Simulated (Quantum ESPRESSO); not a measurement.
# SiC (Moissanite 3C): potentials for phonons, part 3 of 3

Wanted: the same phonon run on SiC (Moissanite 3C) at several levels.

Quantum ESPRESSO 7.5; DFT LDA, scalar-relativistic, plane waves, PseudoDojo norm-conserving pseudopotentials.

So far. Step 6 (Zone-centre analysis): The rule moves no optical mode by more than 0.1 cm⁻¹. Step 7 (The LO-TO splitting (1 0 0)): The field moves one mode, from 799 to 975 cm⁻¹; the others stay. The relaxed cell has a = 4.328 Å (conventional setting).

### 9. Self-consistent run for the response, LDA, GBRV ultrasoft

Level of this step: DFT LDA, scalar-relativistic, plane waves, GBRV ultrasoft pseudopotentials (Quantum ESPRESSO).

Input file scf.in:

```
&control
   calculation = 'scf'
   prefix = 'x'
   outdir = './tmp'
   pseudo_dir = './pseudo'
   tprnfor = .true.
   tstress = .true.
/
&system
   ibrav = 0
   nat = 2
   ntyp = 2
   ecutwfc = 45.0
   ecutrho = 270.0
   occupations = 'fixed'
   nbnd = 6
/
&electrons
   conv_thr = 1.0d-12
   mixing_beta = 0.7
   electron_maxstep = 100
/
ATOMIC_SPECIES
 Si     28.0850  Si.upf
 C      12.0110  C.upf
CELL_PARAMETERS angstrom
     0.000000000    2.164088664    2.164088664
     2.164088664    0.000000000    2.164088664
     2.164088664    2.164088664    0.000000000
ATOMIC_POSITIONS crystal
 Si     0.000000000   0.000000000   0.000000000
 C      0.250000000   0.250000000   0.250000000
K_POINTS automatic
 10 10 10 0 0 0
```

Command:

```bash
$ OMP_NUM_THREADS=1 mpirun -n 4 pw.x -nk 4 -in scf.in > scf.out
```

The log of the run:

```text
[banners, grids, parts of the stress and lines that vanish by symmetry left out]
[banner, memory and clock lines left out]
Program PWSCF v.7.5

[...]
kinetic-energy cutoff     =      45.0000  Ry
     charge density cutoff     =     270.0000  Ry
     scf convergence threshold =      1.0E-12
[...]
Exchange-correlation= SLA  PZ   NOGX NOGC
                           (   1   1   0   0   0   0   0)
[...]
24 Sym. Ops. (no inversion) found
[...]
number of k points=    47
[...]
End of self-consistent calculation
[...]
highest occupied, lowest unoccupied level (ev):     9.4774   10.7783
!    total energy              =     -21.20049932 Ry
[...]
convergence has been achieved in  13 iterations
[...]
atom    1 type  1   force =    -0.00000000   -0.00000000    0.00000000
     atom    2 type  2   force =    -0.00000000   -0.00000000    0.00000000
     Total force =     0.000000     Total SCF correction =     0.000000
[...]
total   stress  (Ry/bohr**3)                   (kbar)     P=        0.02
[...]
XML data file, charge density, pseudopotentials, collected wavefunctions
```

It took 2.1 s on 4 MPI ranks of Intel Xeon 6975P-C (Granite Rapids), shared host; 7.4 s of CPU time.

### 10. Zone-centre response, LDA, GBRV ultrasoft

It starts from a fresh copy of the ground state of step 9.

Input file ph.in:

```
phonons
&inputph
   prefix = 'x'
   outdir = './tmp'
   fildyn = 'g.dyn'
   tr2_ph = 1.0d-18
   epsil = .true.
/
0.000000000000 0.000000000000 0.000000000000
```

Command:

```bash
$ OMP_NUM_THREADS=1 mpirun -n 4 ph.x -nk 4 -in ph.in > ph.out
```

The log of the run:

```text
[banners, grids, parts of the stress and lines that vanish by symmetry left out]
[banner, memory and clock lines left out]
Program PHONON v.7.5

[...]
Exchange-correlation= PZ
                           (   1   1   0   0   0   0   0)
[...]
kinetic-energy cut-off    =      45.0000  Ry
     charge density cut-off    =     270.0000  Ry
     convergence threshold     =      1.0E-18
[...]
Exchange-correlation= PZ
                           (   1   1   0   0   0   0   0)
[...]
q = (   0.0000000   0.0000000   0.0000000 )
     25 Sym.Ops. (with q -> -q+G )
     G cutoff =  228.7609  (  10177 G-vectors)     FFT grid: ( 32, 32, 32)
     G cutoff =  152.5073  (   5601 G-vectors)  smooth grid: ( 25, 25, 25)
     number of k points=    47
[...]
Mode symmetry, T_d (-43m)  point group:
[...]
Dielectric constant
[...]
End of electric fields calculation
          Dielectric constant in cartesian axis
[...]
Ey  (        0.00000        2.72842        0.00000 )
      Ez  (        0.00000        0.00000        2.72842 )
           atom    2  C     Mean Z*:       -2.73686
      Ex  (       -2.73686       -0.00000        0.00000 )
      Ey  (       -0.00000       -2.73686        0.00000 )
      Ez  (        0.00000        0.00000       -2.73686 )
          Effective charges Sum: Mean:       -0.00844
[...]
Effective charges (d Force / dE) in cartesian axis with asr applied:
           atom    1  Si    Mean Z*:        2.73264
[...]
atom    2  C     Mean Z*:       -2.73264
[...]
q = (    0.000000000   0.000000000   0.000000000 )
[...]
freq (    1) =      -0.192309 [THz] =      -6.414751 [cm-1]
     freq (    2) =      -0.192309 [THz] =      -6.414751 [cm-1]
     freq (    3) =      -0.192309 [THz] =      -6.414751 [cm-1]
     freq (    4) =      23.940368 [THz] =     798.564708 [cm-1]
     freq (    5) =      23.940368 [THz] =     798.564708 [cm-1]
     freq (    6) =      23.940368 [THz] =     798.564708 [cm-1]
[...]
Mode symmetry, T_d (-43m)  point group:
     freq (   1-   3) =         -6.4  [cm-1]   --> T_2  G_15 P_4   I+R
     freq (   4-   6) =        798.6  [cm-1]   --> T_2  G_15 P_4   I+R
```

The job ended after 11 s (4 MPI ranks; 41 s of CPU time).

Numbers from this step:

```yaml
miss_of_the_charge_sum_rule: 0.008440 e
largest_acoustic_frequency_at_the_zone_centre_before_the_sum_rule: -6.41 cm⁻¹
highest_optical_zone_centre_mode_no_lo_to_term: 798.6 cm⁻¹
lowest_optical_zone_centre_mode: 798.6 cm⁻¹
mean_high_frequency_dielectric_constant: 6.954
largest_born_charge_in_size_third_of_the_trace: 2.737 e
```

Born charge (rows field, columns displacement), before the sum rule (e), principal values of the symmetric part by kind of site:

| atom | atoms with these values | low | middle | high | mean |
| --- | --- | --- | --- | --- | --- |
| Si1 | 1 | 2.73 | 2.73 | 2.73 | 2.73 |
| C2 | 1 | -2.74 | -2.74 | -2.74 | -2.74 |

In full for C2:

```
-2.74  0.00  0.00
 0.00 -2.74  0.00
 0.00  0.00 -2.74
```

The acoustic modes at Γ come out as far as 6.4 cm⁻¹ from zero, where they should vanish, a small numerical error; the Born charges miss their sum rule by 0.0084 e, which is good.

### 11. Modes with the sum rule, LDA, GBRV ultrasoft

Input file dynmat.in:

```
&input
   fildyn = 'g.dyn'
   asr = 'simple'
   fileig = 'dynmat.eig'
   lperm = .true.
/
```

Command:

```bash
$ dynmat.x -in dynmat.in > dynmat.out
```

The log of the run:

```text
[banners, grids, parts of the stress and lines that vanish by symmetry left out]
[banner, memory and clock lines left out]
Program DYNMAT v.7.5

     Reading Dynamical Matrix from file g.dyn
     ...Force constants read
     ...epsilon and Z* read
     A direction for q was not specified:TO-LO splitting will be absent

     Polarizability (A^3 units)
     multiply by 0.335051 for Clausius-Mossotti correction
         9.603807   -0.000000    0.000000
        -0.000000    9.603807    0.000000
[...]
IR activities are in (D/A)^2/amu units

# mode   [cm-1]    [THz]      IR
    1      0.00    0.0000    0.0000
    2      0.00    0.0000    0.0000
    3      0.00    0.0000    0.0000
    4    798.59   23.9412   20.4777
    5    798.59   23.9412   20.4777
    6    798.59   23.9412   20.4777

Electronic dielectric permittivity tensor (relative, adimensional)
[...]
... with zone-center polar mode contributions
[...]
0.000000   10.332397    0.000000
         0.000000    0.000000   10.332397
```

Wall time 0.71 s (1 thread).

Numbers from this step:

```
mean static dielectric constant : 10.33
```

Unit eigenvectors of the mass-weighted matrix after the sum rule; no LO-TO term. Modes at Γ, with each element's share of the kinetic energy:

| mode | frequency (cm⁻¹) | symmetry | Si % | C % |
| --- | --- | --- | --- | --- |
| 1 | 0.0 | acoustic | 70 | 30 |
| 2 | 0.0 | acoustic | 70 | 30 |
| 3 | 0.0 | acoustic | 70 | 30 |
| 4 | 798.6 | T2 | 30 | 70 |
| 5 | 798.6 | T2 | 30 | 70 |
| 6 | 798.6 | T2 | 30 | 70 |

With LDA and GBRV ultrasoft the highest optical mode lies at 799 cm⁻¹, -0.1 % from the first level, in a cell 0.3 % larger.

### 12. The LO-TO splitting (0 0 1)

Input file dynmat.in:

```
&input
   fildyn = 'g.dyn'
   asr = 'simple'
   fileig = 'dynmat.eig'
   q(1) = 0.0
   q(2) = 0.0
   q(3) = 1.0
/
```

Command:

```bash
$ dynmat.x -in dynmat.in > dynmat.out
```

The log of the run:

```text
[banner, memory and clock lines left out]
Program DYNMAT v.7.5

     Reading Dynamical Matrix from file g.dyn
     ...Force constants read
     ...epsilon and Z* read

     Polarizability (A^3 units)
     multiply by 0.335051 for Clausius-Mossotti correction
         9.603807   -0.000000    0.000000
        -0.000000    9.603807    0.000000
         0.000000    0.000000    9.603807

     IR activities are in (D/A)^2/amu units

# mode   [cm-1]    [THz]      IR
    1      0.00    0.0000    0.0000
    2      0.00    0.0000    0.0000
    3      0.00    0.0000    0.0000
    4    798.59   23.9412   20.4777
    5    798.59   23.9412   20.4777
    6    973.45   29.1833   20.4777
```

Wall time 0.72 s (1 thread).

Numbers from this step:

```yaml
highest_mode_moved_by_the_lo_to_term: 973.5 cm⁻¹
```

Zone-centre frequencies as printed; negative means imaginary. Modes:

| mode | frequency (cm⁻¹) |
| --- | --- |
| 1 | 0 |
| 2 | 0 |
| 3 | 0 |
| 4 | 798.6 |
| 5 | 798.6 |
| 6 | 973.5 |

The field moves one mode, from 799 to 974 cm⁻¹; the others stay.

### 13. The ladder

Simple sum rule. Levels:

| functional | potentials | ecutwfc (Ry) | k mesh | volume (Å³/atom) | pressure (GPa) | gap (eV) | optical mode 1 (cm⁻¹) | optical mode 2 (cm⁻¹) | optical mode 3 (cm⁻¹) | mean ε∞ | CPU time (s) |
| --- | --- | --- | --- | --- | --- | --- | --- | --- | --- | --- | --- |
| LDA | PseudoDojo norm-conserving | 74 | 10x10x10 | 10.1 | -0.06 | 1.309 | 799.2 | 799.2 | 799.2 | 6.905 | 67.7 |
| LDA | GBRV ultrasoft | 45 | 10x10x10 | 10.13 | 0 | 1.301 | 798.6 | 798.6 | 798.6 | 6.954 | 48.3 |

### 14. Summary of results

* space group after relaxation: F-43m
* volume per atom: 10.1 Å³
* gap on the k-mesh: 1.31 eV
* highest optical zone-centre mode (no LO-TO term): 799.2 cm⁻¹
* highest mode moved by the LO-TO term: 974.6 cm⁻¹
* mean high-frequency dielectric constant: 6.91
* largest Born charge in size (third of the trace): 2.73 e
* mean static dielectric constant: 10.3
* imaginary optical modes at the zone centre, first level (no q mesh in this session): none
* highest listed optical mode, LDA with PseudoDojo NC: 799.2 cm⁻¹
* highest listed optical mode, LDA with GBRV ultrasoft: 798.6 cm⁻¹

In words: Counted from their means, the levels span 0.3 % in volume and 0.1 % in the highest listed mode, with one functional throughout. Left out of this account: PBE with PseudoDojo NC, since it is gradient-corrected and no frozen-mode check or second program bears its response out. What is said of the levels holds for those shown. At the LDA level the optical modes of SiC (Moissanite 3C) at the zone centre (no LO-TO term) lie at 799 cm⁻¹. Along the directions run, the highest mode that the macroscopic field moves lies at 975 cm⁻¹. Lattice motion raises the mean dielectric constant from 6.905 to 10.27. The Lyddane-Sachs-Teller relation holds: (ωLO/ωTO)² is 1.49 and ε₀/ε∞ is 1.49. These are harmonic frequencies at zero temperature: anharmonic shifts and linewidths and thermal expansion are left out. The relaxation ran at 74 Ry, under the 82 Ry recommended for these files; the stress of so short a basis can leave the cell about one per cent too small. The LDA runs differ in the fit of the correlation energy, Perdew-Zunger in some and Perdew-Wang in others.

Comparison with the measured values:

| quantity | measured | LDA PseudoDojo norm-conserving, Quantum ESPRESSO | LDA GBRV ultrasoft, Quantum ESPRESSO |
| --- | --- | --- | --- |
| lattice constant a (Å) | 4.357 | 4.324 (-0.8 %) | 4.328 (-0.7 %) |
| ε∞ (mean of the tensor) | 6.49 | 6.91 (+6.4 %) | 6.95 (+7.1 %) |
| Raman mode, TO, upper component of the … (cm⁻¹) | 794.3 | 799 (+0.6 %) | 799 (+0.5 %) |
| infrared mode, TO at Gamma (cm⁻¹) | 797.5 | 799 (+0.2 %) | 799 (+0.1 %) |

Measured values from arxiv:1210.3244 (2012), arxiv:astro-ph/9903031 (1999), pmc:10585298 (2023) and arxiv:0803.1210 (2008).

Verdict: The lattice constant a is off by -0.8 % at LDA PseudoDojo norm-conserving, Quantum ESPRESSO: fair agreement. The ε∞ is off by +6.4 % at LDA PseudoDojo norm-conserving, Quantum ESPRESSO: good agreement. The Raman mode is off by +0.6 % at LDA PseudoDojo norm-conserving, Quantum ESPRESSO: good agreement. The infrared mode is off by +0.2 % at LDA PseudoDojo norm-conserving, Quantum ESPRESSO: good agreement. Of the levels listed, nearest comes LDA GBRV ultrasoft, Quantum ESPRESSO (+0.1 %). The grades are ours: good and fair within 0.7 and 1.5 % for the lattice constant a, 7 and 18 % for the ε∞, 3 and 7 % for the Raman mode and 3 and 7 % for the infrared mode. For lattice constants, Raman mode and infrared mode the calculation has a static lattice, without zero-point motion or thermal expansion (measured at up to 292 K).

[Host names and launcher messages were left out of these logs when they were recorded.]

[Logs are printed without paths, hosts, clocks, repeated set-up lines and the standing remarks that a program may print on its own settings, such as how far it seeks lower states.]

[Hosts, paths, dates, database ids (printed as entryN), source tags and the programs' standing remarks are cut or masked in the printed files.]
